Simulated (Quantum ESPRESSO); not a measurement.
# BP (F-43m): modes at Γ and the response to a field, part 2 of 2

Aim: the zone-centre modes of BP (F-43m).

Quantum ESPRESSO 7.5; DFT LDA, scalar-relativistic, plane waves, PseudoDojo norm-conserving pseudopotentials.

So far. Step 2 (A first look): A gap of 1.3 eV opens on this mesh, so the crystal is taken as an insulator; the start stands at -5.4 GPa. Step 4 (Ground state): The cell stands at -0.01 GPa, close enough for phonons. The relaxed cell has a = 4.487 Å (conventional setting).

## Step 5: Zone-centre response

At q = 0 one unit cell holds all displacements; symmetry groups them into irreducible representations that are solved one by one. The response to a field gives ε∞ and the Born charges, which polar modes need.

ph.in reads:

```
phonons
&inputph
   prefix = 'x'
   outdir = './tmp'
   fildyn = 'g.dyn'
   tr2_ph = 1.0d-18
   epsil = .true.
/
0.000000000000 0.000000000000 0.000000000000
```

The run is started by

```bash
> OMP_NUM_THREADS=1 mpirun -n 4 ph.x -nk 4 -in ph.in > ph.out
```

Log:

```text
[banners, grids, parts of the stress and lines that vanish by symmetry left out]
[banner, memory and clock lines left out]
Program PHONON v.7.5

     ./tmp/x.save/

     IMPORTANT: XC functional enforced from input :
     Exchange-correlation= PW
                           (   1   4   0   0   0   0   0)
     Any further DFT definition will be discarded
     Please, verify this is what you really want

     G-vector sticks info

     Reading collected, re-writing distributed wavefunctions in ./tmp/

     Number and degeneracy of irreps per q-point
       N         xq(1)         xq(2)         xq(3)   N irreps
       1   0.000000000   0.000000000   0.000000000       2
        3   3

     Calculation of q =    0.0000000   0.0000000   0.0000000

     phonons

     bravais-lattice index     =            0
     lattice parameter (alat)  =       5.9958  a.u.
     unit-cell volume          =     152.4179 (a.u.)^3
     number of atoms/cell      =            2
     number of atomic types    =            2
     kinetic-energy cut-off    =      84.0000  Ry
     charge density cut-off    =     336.0000  Ry
     convergence threshold     =      1.0E-18
     beta                      =       0.7000
     number of iterations used =            4
     Exchange-correlation= PW
                           (   1   4   0   0   0   0   0)

     celldm(1)=    5.99584  celldm(2)=    0.00000  celldm(3)=    0.00000
     celldm(4)=    0.00000  celldm(5)=    0.00000  celldm(6)=    0.00000

     crystal axes: (cart. coord. in units of alat)
               a(1) = ( -0.7071  0.0000  0.7071 )
               a(2) = (  0.0000  0.7071  0.7071 )
               a(3) = ( -0.7071  0.7071  0.0000 )

     reciprocal axes: (cart. coord. in units 2 pi/alat)
               b(1) = ( -0.7071 -0.7071  0.7071 )
               b(2) = (  0.7071  0.7071  0.7071 )
               b(3) = ( -0.7071  0.7071 -0.7071 )

     Atoms inside the unit cell:

     Cartesian axes

     site n.  atom      mass           positions (alat units)
        1  B      10.8100   tau(    1) = (    0.00000    0.00000    0.00000  )
        2  P      30.9738   tau(    2) = (   -0.35355    0.35355    0.35355  )

     Computing dynamical matrix for
                    q = (   0.0000000   0.0000000   0.0000000 )

     25 Sym.Ops. (with q -> -q+G )

     G cutoff =  305.9710  (  15905 G-vectors)     FFT grid: ( 36, 36, 36)
     number of k points=    72
                       cart. coord. in units 2pi/alat
        k(    1) = (   0.0000000   0.0000000   0.0000000), wk =   0.0011574
        k(    2) = (  -0.0589256   0.0589256  -0.0589256), wk =   0.0092593
        k(    3) = (  -0.1178511   0.1178511  -0.1178511), wk =   0.0092593
        [... further k-points left out ...]

     PseudoPot. # 1 for B  read from file:
     ./pseudo/B.upf
     Pseudo is Norm-conserving + core correction, Zval =  3.0
     Using radial grid of 1498 points,  4 beta functions with:
                l(1) =   0
                l(2) =   0
                l(3) =   1
                l(4) =   1

     PseudoPot. # 2 for P  read from file:
     ./pseudo/P.upf
     Pseudo is Norm-conserving + core correction, Zval =  5.0
     Using radial grid of 1298 points,  6 beta functions with:
                l(1) =   0
                l(2) =   0
                l(3) =   1
                l(4) =   1
                l(5) =   2
                l(6) =   2

     Mode symmetry, T_d (-43m)  point group:

     Electric field:
     Dielectric constant
     Born effective charges as d Force / d E

     Atomic displacements:
     There are    2 irreducible representations

     Representation     1      3 modes -  To be done

     Representation     2      3 modes -  To be done

     Alpha used in Ewald sum =   2.8000

     Electric Fields Calculation

      iter #   1   av.it.:   6.8
      thresh= 1.000E-02 alpha_mix =  0.700 |ddv_scf|^2 =  1.155E-07

      iter #   2   av.it.:  11.7
      thresh= 3.399E-05 alpha_mix =  0.700 |ddv_scf|^2 =  2.127E-09

      iter #   3   av.it.:  11.8
      thresh= 4.612E-06 alpha_mix =  0.700 |ddv_scf|^2 =  4.839E-11

      iter #   4   av.it.:  12.0
      thresh= 6.957E-07 alpha_mix =  0.700 |ddv_scf|^2 =  2.365E-13

      iter #   5   av.it.:  11.3
      thresh= 4.864E-08 alpha_mix =  0.700 |ddv_scf|^2 =  1.157E-14

      iter #   6   av.it.:  11.4
      thresh= 1.076E-08 alpha_mix =  0.700 |ddv_scf|^2 =  4.655E-17

      iter #   7   av.it.:  11.6
      thresh= 6.823E-10 alpha_mix =  0.700 |ddv_scf|^2 =  1.034E-18

      iter #   8   av.it.:  11.7
      thresh= 1.017E-10 alpha_mix =  0.700 |ddv_scf|^2 =  2.951E-21

     End of electric fields calculation

          Dielectric constant in cartesian axis

          (       9.159297068      -0.000000000       0.000000000 )
          (      -0.000000000       9.159297068       0.000000000 )
          (      -0.000000000       0.000000000       9.159297068 )

          Effective charges (d Force / dE) in cartesian axis without acoustic sum rule applied (asr)

           atom    1  B     Mean Z*:       -0.64515
      Ex  (       -0.64515       -0.00000       -0.00000 )
      Ey  (       -0.00000       -0.64515        0.00000 )
      Ez  (       -0.00000        0.00000       -0.64515 )
           atom    2  P     Mean Z*:        0.64151
      Ex  (        0.64151       -0.00000       -0.00000 )
      Ey  (       -0.00000        0.64151        0.00000 )
      Ez  (       -0.00000        0.00000        0.64151 )

          Effective charges Sum: Mean:       -0.00364
             -0.00364       -0.00000       -0.00000
             -0.00000       -0.00364        0.00000
             -0.00000        0.00000       -0.00364

          Effective charges (d Force / dE) in cartesian axis with asr applied:
           atom    1  B     Mean Z*:       -0.64333
      E*x (       -0.64333       -0.00000        0.00000 )
      E*y (        0.00000       -0.64333        0.00000 )
      E*z (        0.00000       -0.00000       -0.64333 )
           atom    2  P     Mean Z*:        0.64333
      E*x (        0.64333        0.00000       -0.00000 )
      E*y (       -0.00000        0.64333       -0.00000 )
      E*z (       -0.00000        0.00000        0.64333 )

     Representation #   1 modes #   1   2   3

     Self-consistent Calculation

      iter #   1   av.it.:   6.7
      thresh= 1.000E-02 alpha_mix =  0.700 |ddv_scf|^2 =  4.138E-08

      iter #   2   av.it.:  11.8
      thresh= 2.034E-05 alpha_mix =  0.700 |ddv_scf|^2 =  9.421E-10

      iter #   3   av.it.:  11.8
      thresh= 3.069E-06 alpha_mix =  0.700 |ddv_scf|^2 =  6.042E-11

      iter #   4   av.it.:  11.5
      thresh= 7.773E-07 alpha_mix =  0.700 |ddv_scf|^2 =  1.533E-13

      iter #   5   av.it.:  11.6
      thresh= 3.915E-08 alpha_mix =  0.700 |ddv_scf|^2 =  5.701E-15

      iter #   6   av.it.:  12.0
      thresh= 7.550E-09 alpha_mix =  0.700 |ddv_scf|^2 =  1.402E-17

      iter #   7   av.it.:  11.9
      thresh= 3.745E-10 alpha_mix =  0.700 |ddv_scf|^2 =  5.870E-19

     End of self-consistent calculation

     Convergence has been achieved

     Representation #   2 modes #   4   5   6

     Self-consistent Calculation

      iter #   1   av.it.:   7.0
      thresh= 1.000E-02 alpha_mix =  0.700 |ddv_scf|^2 =  4.173E-08

      iter #   2   av.it.:  12.1
      thresh= 2.043E-05 alpha_mix =  0.700 |ddv_scf|^2 =  1.650E-10

      iter #   3   av.it.:  12.1
      thresh= 1.285E-06 alpha_mix =  0.700 |ddv_scf|^2 =  1.002E-11

      iter #   4   av.it.:  12.1
      thresh= 3.165E-07 alpha_mix =  0.700 |ddv_scf|^2 =  6.760E-14

      iter #   5   av.it.:  12.1
      thresh= 2.600E-08 alpha_mix =  0.700 |ddv_scf|^2 =  1.670E-15

      iter #   6   av.it.:  12.2
      thresh= 4.087E-09 alpha_mix =  0.700 |ddv_scf|^2 =  7.052E-18

      iter #   7   av.it.:  11.9
      thresh= 2.656E-10 alpha_mix =  0.700 |ddv_scf|^2 =  2.753E-19

     End of self-consistent calculation

     Convergence has been achieved

     Number of q in the star =    1
     List of q in the star:
          1   0.000000000   0.000000000   0.000000000

          Dielectric constant in cartesian axis

          (       9.159297068      -0.000000000       0.000000000 )
          (      -0.000000000       9.159297068       0.000000000 )
          (      -0.000000000       0.000000000       9.159297068 )

          Effective charges (d Force / dE) in cartesian axis without acoustic sum rule applied (asr)

           atom    1  B     Mean Z*:       -0.64515
      Ex  (       -0.64515       -0.00000       -0.00000 )
      Ey  (       -0.00000       -0.64515        0.00000 )
      Ez  (       -0.00000        0.00000       -0.64515 )
           atom    2  P     Mean Z*:        0.64151
      Ex  (        0.64151       -0.00000       -0.00000 )
      Ey  (       -0.00000        0.64151        0.00000 )
      Ez  (       -0.00000        0.00000        0.64151 )

          Effective charges Sum: Mean:       -0.00364
             -0.00364       -0.00000       -0.00000
             -0.00000       -0.00364        0.00000
             -0.00000        0.00000       -0.00364

          Effective charges (d Force / dE) in cartesian axis with asr applied:
           atom    1  B     Mean Z*:       -0.64333
      E*x (       -0.64333       -0.00000        0.00000 )
      E*y (        0.00000       -0.64333        0.00000 )
      E*z (        0.00000       -0.00000       -0.64333 )
           atom    2  P     Mean Z*:        0.64333
      E*x (        0.64333        0.00000       -0.00000 )
      E*y (       -0.00000        0.64333       -0.00000 )
      E*z (       -0.00000        0.00000        0.64333 )

     Diagonalizing the dynamical matrix

     q = (    0.000000000   0.000000000   0.000000000 )

 **************************************************************************
     freq (    1) =      -0.015878 [THz] =      -0.529625 [cm-1]
     freq (    2) =      -0.015878 [THz] =      -0.529625 [cm-1]
     freq (    3) =      -0.015878 [THz] =      -0.529625 [cm-1]
     freq (    4) =      24.617863 [THz] =     821.163523 [cm-1]
     freq (    5) =      24.617863 [THz] =     821.163523 [cm-1]
     freq (    6) =      24.617863 [THz] =     821.163523 [cm-1]
 **************************************************************************

     Mode symmetry, T_d (-43m)  point group:

     freq (   1-   3) =         -0.5  [cm-1]   --> T_2  G_15 P_4   I+R
     freq (   4-   6) =        821.2  [cm-1]   --> T_2  G_15 P_4   I+R
```

It took 66 s on 4 MPI ranks of Arm Neoverse V1, shared host; 4.4 min of CPU time.

Read from the output:

```yaml
miss_of_the_charge_sum_rule: 0.003640 e
largest_acoustic_frequency_at_the_zone_centre_before_the_sum_rule: -0.53 cm⁻¹
highest_optical_zone_centre_mode_no_lo_to_term: 821.2 cm⁻¹
lowest_optical_zone_centre_mode: 821.2 cm⁻¹
mean_high_frequency_dielectric_constant: 9.159
largest_born_charge_in_size_third_of_the_trace: 0.6452 e
```

Born charge (rows field, columns displacement), before the sum rule (e), principal values of the symmetric part by kind of site:

| atom | atoms with these values | low | middle | high | mean |
| --- | --- | --- | --- | --- | --- |
| B1 | 1 | -0.6452 | -0.6452 | -0.6452 | -0.6452 |
| P2 | 1 | 0.6415 | 0.6415 | 0.6415 | 0.6415 |

In full for P2:

```
0.6415 0.0000 0.0000
0.0000 0.6415 0.0000
0.0000 0.0000 0.6415
```

High-frequency dielectric tensor:

```
9.16 0.00 0.00
0.00 9.16 0.00
0.00 0.00 9.16
```

The acoustic modes at Γ come out as far as 0.5 cm⁻¹ from zero, where they should vanish, a small numerical error; the Born charges miss their sum rule by 0.0036 e, which is good.

## Step 6: Zone-centre analysis

A rigid shift of the crystal must cost nothing, but grids and finite bases break this; the acoustic sum rule is imposed before the matrix is diagonalised again. With Born charges the intensities follow, and the static dielectric tensor.

dynmat.in reads:

```
&input
   fildyn = 'g.dyn'
   asr = 'simple'
   fileig = 'dynmat.eig'
   lperm = .true.
/
```

The run is started by

```bash
> dynmat.x -in dynmat.in > dynmat.out
```

Log:

```text
[banner, memory and clock lines left out]
Program DYNMAT v.7.5

     Reading Dynamical Matrix from file g.dyn
     ...Force constants read
     ...epsilon and Z* read
     A direction for q was not specified:TO-LO splitting will be absent

     Polarizability (A^3 units)
     multiply by 0.268834 for Clausius-Mossotti correction
        14.665007   -0.000000   -0.000000
        -0.000000   14.665007    0.000000
         0.000000    0.000000   14.665007

     IR activities are in (D/A)^2/amu units

# mode   [cm-1]    [THz]      IR
    1     -0.00   -0.0000    0.0000
    2      0.00    0.0000    0.0000
    3      0.00    0.0000    0.0000
    4    821.16   24.6179    1.1916
    5    821.16   24.6179    1.1916
    6    821.16   24.6179    1.1916

Electronic dielectric permittivity tensor (relative, adimensional)
         9.159297   -0.000000   -0.000000
        -0.000000    9.159297    0.000000
         0.000000    0.000000    9.159297

 ... with zone-center polar mode contributions
         9.326166    0.000000    0.000000
         0.000000    9.326166    0.000000
         0.000000    0.000000    9.326166
```

It took 0.45 s on 1 thread.

Numbers from this step:

```
mean static dielectric constant : 9.326
```

Unit eigenvectors of the mass-weighted matrix after the sum rule; no LO-TO term. The modes at Γ (shares of kinetic energy by element, %):

| mode | frequency (cm⁻¹) | symmetry | B % | P % |
| --- | --- | --- | --- | --- |
| 1 | 0.0 | acoustic | 26 | 74 |
| 2 | 0.0 | acoustic | 26 | 74 |
| 3 | 0.0 | acoustic | 26 | 74 |
| 4 | 821.2 | T2 | 74 | 26 |
| 5 | 821.2 | T2 | 74 | 26 |
| 6 | 821.2 | T2 | 74 | 26 |

Displacements in mode 5 (821.2 cm⁻¹), the largest set to 1:
```
B1   0.00  0.00  1.00
P2   0.00  0.00 -0.35
```

Degenerate modes summed, no LO-TO term. Infrared lines, with heights relative to the strongest:

| position (cm⁻¹) | lines merged | label | IR intensity, relative |
| --- | --- | --- | --- |
| 821 | 3 | T2 | 100 |

Static dielectric tensor (ions relaxed, fixed cell):

```
9.33 0.00 0.00
0.00 9.33 0.00
0.00 0.00 9.33
```

The rule moves no optical mode by more than 0.1 cm⁻¹.

## Step 7: Modes along a direction of q (1 0 0)

A longitudinal polar mode sets up a macroscopic field that stiffens it; the term hangs on the direction from which q goes to zero.

dynmat.in reads:

```
&input
   fildyn = 'g.dyn'
   asr = 'simple'
   fileig = 'dynmat.eig'
   q(1) = 1.0
   q(2) = 0.0
   q(3) = 0.0
/
```

The run is started by

```bash
> dynmat.x -in dynmat.in > dynmat.out
```

Log:

```text
[banner, memory and clock lines left out]
Program DYNMAT v.7.5

     Reading Dynamical Matrix from file g.dyn
     ...Force constants read
     ...epsilon and Z* read

     Polarizability (A^3 units)
     multiply by 0.268834 for Clausius-Mossotti correction
        14.665007   -0.000000   -0.000000
        -0.000000   14.665007    0.000000
         0.000000    0.000000   14.665007

     IR activities are in (D/A)^2/amu units

# mode   [cm-1]    [THz]      IR
    1     -0.00   -0.0000    0.0000
    2     -0.00   -0.0000    0.0000
    3      0.00    0.0000    0.0000
    4    821.16   24.6179    1.1916
    5    821.16   24.6179    1.1916
    6    828.61   24.8411    1.1916
```

Run time: 0.45 s. Hardware: 1 thread.

Read from the output:

* highest mode moved by the LO-TO term: 828.6 cm⁻¹

Zone-centre frequencies as printed; negative means imaginary. Modes:

| mode | frequency (cm⁻¹) |
| --- | --- |
| 1 | 0 |
| 2 | 0 |
| 3 | 0 |
| 4 | 821.2 |
| 5 | 821.2 |
| 6 | 828.6 |

The field moves one mode, from 821 to 829 cm⁻¹; the others stay.

## Step 8: Results

| Item | Value |
| --- | --- |
| space group after relaxation | F-43m |
| volume per atom | 11.3 Å³ |
| gap on the k-mesh | 1.16 eV |
| highest optical zone-centre mode (no LO-TO term) | 821.2 cm⁻¹ |
| highest mode moved by the LO-TO term | 828.6 cm⁻¹ |
| mean high-frequency dielectric constant | 9.16 |
| largest Born charge in size (third of the trace) | 0.645 e |
| mean static dielectric constant | 9.33 |
| imaginary optical modes at the zone centre (no q mesh in this session) | none |

What this shows: At the LDA level the optical modes of BP (F-43m) at the zone centre (no LO-TO term) lie at 821 cm⁻¹. Along the directions run, the highest mode that the macroscopic field moves lies at 829 cm⁻¹. Lattice motion raises the mean dielectric constant from 9.159 to 9.326. The Lyddane-Sachs-Teller relation holds: (ωLO/ωTO)² is 1.02 and ε₀/ε∞ is 1.02. These are harmonic frequencies at zero temperature: anharmonic shifts and linewidths and thermal expansion are left out.

Calculation against experiment:

| quantity | measured | LDA PseudoDojo norm-conserving, Quantum ESPRESSO |
| --- | --- | --- |
| lattice constant a (Å) | 4.5383 | 4.487 (-1.1 %) |
| Raman mode, TO at Gamma (T2), ambient … (cm⁻¹) | 794 | 821 (+3.4 %) |

Measured values from arxiv:1906.04101 (2019) and arxiv:1505.05714 (2015).

Verdict: The lattice constant a is off by -1.1 %: fair agreement. The Raman mode is off by +3.4 %: fair agreement. The grades are ours: good and fair within 0.7 and 1.5 % for the lattice constant a and 3 and 7 % for the Raman mode. For lattice constants and Raman mode the calculation has a static lattice, without zero-point motion or thermal expansion (measured at up to 300 K).

[Host names and launcher messages were left out of these logs when they were recorded.]

[Logs are printed without paths, hosts, clocks, repeated set-up lines and the standing remarks that a program may print on its own settings, such as how far it seeks lower states.]

[Hosts, paths, dates, database ids (printed as entryN), source tags and the programs' standing remarks are cut or masked in the printed files.]
